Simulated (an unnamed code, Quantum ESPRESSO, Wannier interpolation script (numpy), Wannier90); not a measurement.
# IrOs: intrinsic spin Hall effect, part 2 of 3

How well does IrOs turn a charge current into a spin current?

Quantum ESPRESSO and Wannier90; PBE, plane waves, spinors with spin–orbit coupling; Wannier interpolation.

So far. Step 2 (SCF on spinors): The run, held to time reversal, converged; its Fermi energy lies at 26.08 eV on this program's zero.

**7. Check of the interpolation**

Level of this step: PBE plane-wave DFT on spinors with spin-orbit coupling, PseudoDojo norm-conserving fully relativistic potentials; Wannier interpolation (Wannier90).

Before any sum the model is held against the path.

w.win reads:

```
(the same file with)
geninterp = true
```

Command:

```bash
> OMP_NUM_THREADS=1 postw90.x w > geninterp.out
```

The program printed:

```text
[excerpt: banners, tables of k-points and intermediate centres left out]
                                    SYSTEM
                                    ------
                              Lattice Vectors (Ang)
                    a_1     2.743621   0.000000   0.000000
                    a_2    -1.371811   2.376046   0.000000
                    a_3     0.000000   0.000000   4.360883
                   Unit Cell Volume:      28.42847  (Ang^3)
                        Reciprocal-Space Vectors (Ang^-1)
                    b_1     2.290106   1.322194  -0.000000
                    b_2     0.000000   2.644387   0.000000
                    b_3     0.000000  -0.000000   1.440806
 *----------------------------------------------------------------------------*
 |   Site       Fractional Coordinate          Cartesian Coordinate (Ang)     |
 +----------------------------------------------------------------------------+
 | os   1   0.33333   0.66667   0.00000   |   -0.00000   1.58403   0.00000    |
 | ir   1   0.66667   0.33333   0.50000   |    1.37181   0.79202   2.18044    |
 *----------------------------------------------------------------------------*
 *-------------------------------- POSTW90 -----------------------------------*
 |  Number of Wannier Functions               :                36             |
 |  Number of electrons per state             :                 1             |
 |  Scissor shift applied to conduction bands :             0.000             |
 |  Number of valence bands                   :       not defined             |
 |  Fermi energy (eV)                         :             0.000             |
 |  Output verbosity (1=low, 5=high)          :                 1             |
 |  Timing Level (1=low, 5=high)              :                 1             |
[... cut ...]
 *----------------------------------------------------------------------------*
 *----------------------------------------------------------------------------*
 *------------------------Generic Band Interpolation--------------------------*
 |  Compute Properties at given k-points      :                 T             |
 |  Calculate band gradients                  :                 F             |
 |  Write data into a single file             :                 T             |
 *----------------------------------------------------------------------------*
 *---------------------------------- K-MESH ----------------------------------*
 +----------------------------------------------------------------------------+
 |                    Distance to Nearest-Neighbour Shells                    |
 |                    ------------------------------------                    |
 |          Shell             Distance (Ang^-1)          Multiplicity         |
 |          -----             -----------------          ------------         |
 +----------------------------------------------------------------------------+
 | The b-vectors are chosen automatically                                     |
 | The following shells are used:                       1,  2                 |
 +----------------------------------------------------------------------------+
 |                        Shell   # Nearest-Neighbours                        |
 |                        -----   --------------------                        |
 |                          1               6                                 |
 |                          2               2                                 |
 +----------------------------------------------------------------------------+
 | Completeness relation is fully satisfied [Eq. (B1), PRB 56, 12847 (1997)]  |
 +----------------------------------------------------------------------------+
 |                  b_k Vectors (Ang^-1) and Weights (Ang^2)                  |
 |                  ----------------------------------------                  |
 |            No.         b_k(x)      b_k(y)      b_k(z)        w_b           |
 |            ---        --------------------------------     --------        |
 +----------------------------------------------------------------------------+
 |                           b_k Directions (Ang^-1)                          |
 |                           -----------------------                          |
 |            No.           x           y           z                         |
 |            ---        --------------------------------                     |
 +----------------------------------------------------------------------------+
 Reading restart information from file w.chk :
 written on   at 21:42:50 ... done
 *---------------------------------------------------------------------------*
 |                      Generic Band Interpolation routines                  |
 *---------------------------------------------------------------------------*
 |                                All done.                                  |
 *---------------------------------------------------------------------------*
 *===========================================================================*
 *===========================================================================*
 All done: postw90 exiting
```

Wannier model against the run's bands. Electronic bands along the path, in eV, zero at the Fermi level; # counts the bands kept:

```csv
point,#12,#13,#14,#15,#16,#17,#18,#19
Γ,-2.28,-2.28,-1.94,-1.94,-0.73,-0.73,0.53,0.53
halfway,-1.93,-1.93,-1.40,-1.40,-0.69,-0.69,1.43,1.43
M,0.59,0.59,1.58,1.58,2.16,2.16,3.46,3.46
halfway,0.44,0.60,1.11,1.15,1.34,1.41,4.12,4.15
K,0.15,0.39,0.60,0.92,1.02,1.02,4.42,4.43
halfway,-1.69,-1.61,-1.00,-0.97,0.27,0.33,1.30,1.32
Γ,-2.28,-2.28,-1.94,-1.94,-0.73,-0.73,0.53,0.53
halfway,-2.38,-2.38,-1.38,-1.38,-1.27,-1.15,0.65,0.65
A,-3.35,-3.35,-0.36,-0.36,-0.20,-0.20,0.31,0.31
halfway,-2.44,-2.43,0.00,0.00,0.11,0.12,0.83,0.83
L,-0.61,-0.61,0.72,0.72,1.96,1.96,2.31,2.31
```

The same for DFT:

```csv
point,#12,#13,#14,#15,#16,#17,#18,#19
Γ,-2.28,-2.28,-1.94,-1.94,-0.73,-0.73,0.53,0.53
M,0.59,0.59,1.58,1.58,2.16,2.16,3.34,3.34
K,0.15,0.39,0.60,0.92,1.02,1.02,4.39,4.41
Γ,-2.28,-2.28,-1.94,-1.94,-0.73,-0.73,0.53,0.53
A,-3.33,-3.33,-0.36,-0.36,-0.20,-0.20,0.31,0.31
L,-0.61,-0.61,0.72,0.72,1.93,1.93,2.24,2.24
```

Numbers from this step:

- miss along the path near the Fermi energy, r.m.s.: 0.0167 eV
- miss along the path near the Fermi energy, largest: 0.192 eV

**8. Sums over the zone**

Now the model is summed over the zone. Several meshes show the convergence; the finer ones use the symmetry of the state to skip equivalent points.

A script takes Wannier90's subspace and gauge as they are, with no iterations of its own, and reads the exact spin matrices. Pairs of states closer than 0.02 eV are damped in the spin and orbital sums (the key broadening serves the optics alone). Meshes are rounded to multiples of the Wannier mesh, and the results are averaged over the point group, which imposes its zeros and equalities. The key l_leaves_out drops the listed p shells from the orbital operator. 

berry.in reads:

```
seed = w
model = wannier90
reduce_mesh = true
fermi_energy = 26.07676
temperature = 300
threads = 2
electrons = 17
meshes = 24 24 12  54 54 27  78 78 39
outer_window = 14.63 69.58
frozen_window = 14.63 29.08
l_leaves_out = 2 5  # p shells of the metals
broadening = 0.1
plane = -0.5 -0.5 -0.0  1 0 0  0 1 0
plane_points = 61
node_window = 0.2
node_mesh = 14
```

Command:

```bash
> python berry.py berry.in
```

The program printed:

```text
Wannier interpolation of Berry-phase quantities

 bands 74, functions 36, k-points 108 (6 6 3), neighbours 8
 states in the outer window: 68 to 72; frozen: 20 to 24
 subspace: Omega_I = 29.7116 A^2 [...]; least singular value of the projections 7.58e-02; [...]; share on the trial orbitals 0.9887
 total spread 50.8980 A^2
   n      centre (A)                     spread (A^2)
   1    0.0000    1.5840    0.0000     1.9853
   2    0.0000    1.5840    0.0000     1.9853
   3    0.0000    1.5840    0.0000     2.1694
   4    0.0000    1.5840    0.0000     2.1694
   5    0.0000    1.6114    0.0000     2.1697
   6    0.0000    1.6114    0.0000     2.1697
[...]
sums are averaged over 24 operations of the point group (12 with time reversal)
 Fermi level of the model for 17 electrons at 300 K: 26.0421 eV (-35 meV from the typed one)
 model ready after 7 s

 anomalous Hall conductivity at the Fermi level (S/cm)
   mesh            T = 0: yz          zx          xy    |  T: yz          zx          xy       seconds   points summed
   24   24   12          0.0         0.0         0.0  |         0.0         0.0         0.0       8.7      6912
   54   54   27          0.0         0.0         0.0  |         0.0         0.0         0.0       8.2      6480
   78   78   39          0.0         0.0         0.0  |         0.0         0.0         0.0      19.9     15876
 mesh 24 24 12: spin Hall z:xy x:yz y:zx    1439.6     891.3     888.1; orbital    3729.5    4468.2    4499.7; Nernst   0.000   0.000   0.000
 mesh 54 54 27: spin Hall z:xy x:yz y:zx    1373.3     233.1     852.8; orbital    3664.2    4448.5    4445.1; Nernst   0.000   0.000   0.000
 mesh 78 78 39: spin Hall z:xy x:yz y:zx    1277.0     122.3    1003.9; orbital    3659.1    4442.0    4458.0; Nernst   0.000   0.000   0.000
 largest part removed by the averaging on the shifted mesh 24 24 12 (noise of model and mesh): ahc 16, shc 455, ohc 68

 at the Fermi level, T = 300 K: states below 17.002, density of states 1.535 /eV a cell
[...]
plasma energies xx yy zz (eV):    7.536    7.536    6.949
[...]
spin Hall conductivity ((hbar/e) S/cm); rows current, columns field
   x         0.0        0.0        0.0
             0.0        0.0      122.3
             0.0    -1003.9        0.0
   y         0.0        0.0     -122.3
             0.0        0.0        0.0
          1003.9        0.0        0.0
   z         0.0     1277.0        0.0
         -1277.0        0.0        0.0
             0.0        0.0        0.0
 orbital (atom-centred) Hall conductivity ((hbar/e) S/cm); rows current, columns field
   x         0.0        0.0        0.0
             0.0        0.0     4442.0
             0.0    -4458.0        0.0
   y         0.0        0.0    -4442.0
             0.0        0.0        0.0
          4458.0        0.0        0.0
   z         0.0     3659.1        0.0
         -3659.1        0.0        0.0
             0.0        0.0        0.0
[...]
curvature map on 61 x 61 points: largest |Omega| x y z (A^2)        0.0        0.0       17.6

 touching points of neighbouring bands within 0.2 eV: 40 found (6 s; the search isn't exhaustive)
    k (fractional)              lower band  E-EF (eV)  Chern number
   0.0987   0.0122   0.5000       19      -0.071 line or unresolved
   0.0122   0.0987  -0.5000       19      -0.071 line or unresolved
  -0.0634  -0.0559   0.5000       19      -0.072 line or unresolved
  -0.1332  -0.1332  -0.4895       18       0.067       -1
   0.0000   0.1508   0.4385       19      -0.062 line or unresolved
   0.1508   0.0000   0.4385       19      -0.062 line or unresolved
  -0.3099  -0.4559   0.0000       15      -0.125 line or unresolved
  -0.4559  -0.3099   0.0000       15      -0.125 line or unresolved
   0.1500   0.1500   0.2915       19      -0.134 line or unresolved
  -0.2616  -0.1286   0.0000       17      -0.132 line or unresolved
  -0.1286  -0.2616   0.0000       17      -0.132 line or unresolved
   0.1076  -0.1076   0.4665       19      -0.103 line or unresolved
  -0.1075   0.1075   0.4665       19      -0.103 line or unresolved
   0.2854   0.4292   0.1670       15      -0.036       +1
   0.4292   0.2854   0.1670       15      -0.036       +1
   0.1598   0.0000  -0.4363       19      -0.039 line or unresolved
   0.0000   0.1598  -0.4363       19      -0.039 line or unresolved
   0.3208   0.0000   0.5000       17       0.128 line or unresolved
   0.0000   0.3208   0.5000       17       0.128 line or unresolved
  -0.4924  -0.4924  -0.3267       15      -0.043 line or unresolved
  -0.1684   0.0000  -0.4350       19      -0.013 line or unresolved
   0.0000  -0.1684  -0.4350       19      -0.013 line or unresolved
   0.2999  -0.1500   0.2915       19      -0.134 line or unresolved
  -0.1500   0.2999   0.2915       19      -0.134 line or unresolved
  -0.0582   0.1193  -0.5000       19      -0.072 line or unresolved
   0.1193  -0.0582  -0.5000       19      -0.072 line or unresolved
   0.3204  -0.3204   0.5000       17       0.127 line or unresolved
  -0.3204   0.3204  -0.5000       17       0.127 line or unresolved
  -0.2854  -0.2854   0.1670       15      -0.036       -1
   0.4924   0.0151  -0.3267       15      -0.043 line or unresolved
   0.0151   0.4924  -0.3267       15      -0.043 line or unresolved
  -0.1892   0.1892  -0.4343       19       0.062 line or unresolved
   0.1892  -0.1892  -0.4343       19       0.062 line or unresolved
  -0.2156   0.2156   0.4355       19       0.160 line or unresolved
   0.2156  -0.2156   0.4355       19       0.160 line or unresolved
  -0.4292  -0.2854   0.1670       15      -0.036       -1
  -0.2854  -0.4292   0.1670       15      -0.036       -1
   0.1500   0.1500  -0.2915       19      -0.134 line or unresolved
  -0.2854  -0.4292  -0.1670       15      -0.036       +1
  -0.4292  -0.2854  -0.1670       15      -0.036       +1

 done after 56 s
```

The job ended after 56 s (2 threads; peak memory 0.49 GiB).

Counting electrons on the dense mesh moves the Fermi energy by -35 meV from the typed one; the mesh and smearing of the self-consistent run and the miss of the model all enter. All sums of the script use the moved value.

The model follows the run's bands within 1.5 eV of the Fermi energy to 17 meV r.m.s. and 192 meV at worst, inside the 50 and 400 meV that were set as limits.

On the meshes from coarse to fine the spin Hall component z:xy at 300 K reads 1440, 1373 and 1277 (hbar/e) S/cm. The last step changes it by about 8 %, in the same direction as the step before and not much less, so it is still drifting.

T = 300 K, mesh [78, 78, 39]. The spin Hall conductivity by shift of the Fermi energy, zero at the neutral filling; values in (hbar/e) S/cm:

```csv
shift of the Fermi energy (eV),z:xy,x:yz,y:zx
-1.50,-46.3,-139,949
-1.40,-139,-169,869
-1.35,-169,-287,809
-1.25,-179,-428,737
-1.20,-188,-521,632
-1.10,-148,-580,421
-1.00,-133,-623,333
-0.95,-52,-638,299
-0.85,-14.4,-480,413
-0.75,79.9,-450,329
-0.70,88.8,-350,480
-0.60,257,-302,555
-0.55,234,-301,556
-0.45,479,-55.9,882
-0.35,540,-36.3,790
-0.30,740,174,982
-0.20,796,250,1040
-0.10,1119,451,1092
-0.05,1165,357,1168
0.00,1277,122,1004
0.05,1385,-193,791
0.10,1404,-390,700
0.20,1418,-624,547
0.30,1428,-377,612
0.35,1438,-278,715
0.45,1384,-398,699
0.55,1514,-322,960
0.60,1598,-455,1140
0.70,1775,-411,1297
0.75,1855,-199,1343
0.85,2031,20.3,1428
0.95,2114,436,1543
1.00,2077,497,1597
1.10,1930,771,1571
1.20,1801,520,1511
1.25,1636,597,1468
1.35,1522,659,1376
1.40,1464,730,1400
1.50,1411,1091,1724
```

Sign(Ω) log10(1 + |Ω|/Å²), Ω along z of the filled states over k along [1.0, 0.0, 0.0] and k along [0.0, 1.0, 0.0].

Ten even steps from '0' (-0.96) to '9' (0.96), each cell a mean:
```
544446544564444555553454355555
554443544454344555554433345555
555500455555212555554332234455
447964665555664797544432122444
446633554333445335644332212234
555333554333344543345554333345
455344655433334555544554344444
345345666543334556654444355554
546444666665334566665435645555
557833666666543666666543875555
555863555555654566555553585555
444414644444334543444444631444
444421654333333654333333661244
444453465433334566433333555354
544446555543344566654333456456
555556544554444566665443556445
456666544456654556666544666444
567787766553466455666544663355
555778765554202533444433530255
445567766544444787444445994444
444456665544444556545554655544
444446545644444555534554355554
```
Columns: k along [1.0, 0.0, 0.0] from -0.5 to 0.5; rows upwards: k along [0.0, 1.0, 0.0] from -0.5 to 0.5.

Touching points found near the Fermi energy:

```csv
k1,k2,k3,lower band of the model,E - EF (eV),Chern number (0: line or unresolved)
0.0987,0.0122,0.5,19,-0.071,0
0.0122,0.0987,-0.5,19,-0.071,0
-0.0634,-0.0559,0.5,19,-0.072,0
-0.1332,-0.1332,-0.4895,18,0.067,-1
0,0.1508,0.4385,19,-0.062,0
0.1508,0,0.4385,19,-0.062,0
-0.3099,-0.4559,0,15,-0.125,0
-0.4559,-0.3099,0,15,-0.125,0
0.15,0.15,0.2915,19,-0.134,0
-0.2616,-0.1286,0,17,-0.132,0
-0.1286,-0.2616,0,17,-0.132,0
0.1076,-0.1076,0.4665,19,-0.103,0
-0.1075,0.1075,0.4665,19,-0.103,0
0.2854,0.4292,0.167,15,-0.036,1
0.4292,0.2854,0.167,15,-0.036,1
0.1598,0,-0.4363,19,-0.039,0
0,0.1598,-0.4363,19,-0.039,0
0.3208,0,0.5,17,0.128,0
0,0.3208,0.5,17,0.128,0
-0.4924,-0.4924,-0.3267,15,-0.043,0
-0.1684,0,-0.435,19,-0.013,0
0,-0.1684,-0.435,19,-0.013,0
0.2999,-0.15,0.2915,19,-0.134,0
-0.15,0.2999,0.2915,19,-0.134,0
-0.0582,0.1193,-0.5,19,-0.072,0
0.1193,-0.0582,-0.5,19,-0.072,0
0.3204,-0.3204,0.5,17,0.127,0
-0.3204,0.3204,-0.5,17,0.127,0
-0.2854,-0.2854,0.167,15,-0.036,-1
0.4924,0.0151,-0.3267,15,-0.043,0
0.0151,0.4924,-0.3267,15,-0.043,0
-0.1892,0.1892,-0.4343,19,0.062,0
0.1892,-0.1892,-0.4343,19,0.062,0
-0.2156,0.2156,0.4355,19,0.16,0
0.2156,-0.2156,0.4355,19,0.16,0
-0.4292,-0.2854,0.167,15,-0.036,-1
-0.2854,-0.4292,0.167,15,-0.036,-1
0.15,0.15,-0.2915,19,-0.134,0
-0.2854,-0.4292,-0.167,15,-0.036,1
-0.4292,-0.2854,-0.167,15,-0.036,1
```

Lorentzian half width 0.1 eV; sound only where both levels lie in the frozen window. The interband conductivity by photon energy:

```csv
photon energy (eV),Re xx = Re yy (S/cm),Re zz (S/cm)
0.0000,1508,3875
0.2500,1989,5699
0.5000,3762,8505
0.7500,5222,12221
1.0000,5187,11226
1.2500,5023,8863
1.5000,5255,8640
1.7500,6270,9252
2.0000,7664,8618
2.2500,10627,9679
2.5000,13824,11537
2.7500,14469,11142
3.0000,12978,9625
3.2500,12015,8586
3.5000,11282,8104
3.7500,11318,8872
4.0000,13077,9825
4.2500,11654,10203
4.5000,10335,10690
4.7500,9021,10959
5.0000,7511,8071
5.2500,6811,7062
5.5000,6579,7195
5.7500,6372,7176
6.0000,5683,6090
```

(Continued in part 3 of 3.)

[Logs and program files are shortened in this print: banners, set-up blocks, solver, clock and traceback lines can be left out without a mark of their own.]

[Logs are printed without paths, hosts, clocks, repeated set-up lines and the standing remarks that a program may print on its own settings, such as how far it seeks lower states.]

[Hosts, paths, dates, database ids (printed as entryN), source tags and the programs' standing remarks are cut or masked in the printed files.]

[Where a cell is said to come from a database of computed structures, the database is the Materials Project.]

[Lattice constants of own cells that a recipe calls measured were typed without a cited source.]

[This study's Quantum ESPRESSO runs used version 7.5.]
